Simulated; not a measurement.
## How CsSnI3 absorbs and reflects light: ground state and bands

DFT, PBE, plane-wave PAW, default files, scalar-relativistic, ground state.

The self-consistent density comes first; it also tells whether there is a gap, which decides the occupations and the need for a Drude term.

The database entry behind the starting cell lists a temperature of 500 K, so it need not match the best structure at ambient conditions.

The input, input.yaml:

```yaml
crystal:
  lattice:
    - [6.2057, 0.0, 0.0]
    - [0.0, 6.2057, 0.0]
    - [0.0, 0.0, 6.2057]
  atoms:
    - { symbol: Cs, position: [0.0, 0.0, 0.0] }
    - { symbol: I, position: [0.5, 0.5, 0.0] }
    - { symbol: I, position: [0.5, 0.0, 0.5] }
    - { symbol: I, position: [0.0, 0.5, 0.5] }
    - { symbol: Sn, position: [0.5, 0.5, 0.5] }
kpoints:
  mp_grid: { grid: [4, 4, 4] }
  band_path:
    path:
      - [[0.0, 0.0, 0.0], [0.0, 0.5, 0.0], [0.5, 0.5, 0.0], [0.0, 0.0, 0.0], [0.5, 0.5, 0.5], [0.0, 0.5, 0.0]]
      - [[0.5, 0.5, 0.0], [0.5, 0.5, 0.5]]
    npoints: 8
scf:
  occupations: { method: fermi_dirac, width: 0.05 }
  n_extra_bands: 9
hamiltonian:
  xc: pbe
  pseudopotentials: { kind: paw }
output:
  forces: true
  stress: true
  populations: true
  write_bands: true
```

Launch:

```console
> dft run input.yaml --threads 4 --pin off --max-ram 8192MiB --backend cpu --events-out ev --progress --plain --runs-dir out
```

Q: Predict the electronic bands.

The 74 valence electrons fill 37 bands exactly, which allows a gap.

This step gave:

```
volume                       : 239.0 Å³
gap on the path              : 0.3070 eV
least direct gap on the path : 0.3070 eV
```

The electronic bands at the labelled points (eV, zero at the Fermi level; v1 is the highest filled band, c1 the lowest empty one):

| point | v4 | v3 | v2 | v1 | c1 | c2 | c3 | c4 |
| --- | --- | --- | --- | --- | --- | --- | --- | --- |
| Γ | -2.48 | -2.31 | -2.31 | -2.31 | 2.05 | 2.97 | 2.97 | 3.31 |
| halfway | -2.56 | -2.39 | -2.39 | -2.31 | 2.63 | 2.75 | 3.32 | 3.46 |
| X | -2.64 | -2.44 | -2.44 | -1.71 | 0.95 | 3.59 | 3.79 | 4.06 |
| halfway | -2.61 | -2.50 | -2.17 | -1.53 | 0.81 | 2.49 | 3.89 | 3.89 |
| M | -2.79 | -2.67 | -1.89 | -0.91 | 0.63 | 0.63 | 3.84 | 4.07 |
| halfway | -2.53 | -2.47 | -2.24 | -2.19 | 2.50 | 2.68 | 3.08 | 3.60 |
| Γ | -2.48 | -2.31 | -2.31 | -2.31 | 2.05 | 2.97 | 2.97 | 3.31 |
| halfway | -2.34 | -2.20 | -2.20 | -2.20 | 2.35 | 2.35 | 2.60 | 3.26 |
| R | -1.88 | -1.88 | -1.88 | -0.12 | 0.18 | 0.18 | 0.18 | 2.86 |
| halfway | -2.31 | -2.21 | -2.10 | -1.44 | 0.64 | 2.22 | 2.44 | 3.49 |
| X | -2.64 | -2.44 | -2.44 | -1.71 | 0.95 | 3.59 | 3.79 | 4.06 |
| jump to M | -2.79 | -2.67 | -1.89 | -0.91 | 0.63 | 0.63 | 3.84 | 4.07 |
| halfway | -2.22 | -2.22 | -1.88 | -0.80 | 0.43 | 0.43 | 2.23 | 3.33 |
| R | -1.88 | -1.88 | -1.88 | -0.12 | 0.18 | 0.18 | 0.18 | 2.86 |

Measured cost: 11 s on 4 threads of Intel Xeon at 2.50GHz (Skylake/Cascade Lake), shared host (SCF and bands, PBE, CsSnI3, 5 atoms, k-mesh 4×4×4, cutoff 420 eV).

[Logs are printed without paths, hosts, clocks, repeated set-up lines and the standing remarks that a program may print on its own settings, such as how far it seeks lower states.]

[Hosts, paths, dates, database ids (printed as entryN), source tags and the programs' standing remarks are cut or masked in the printed files.]
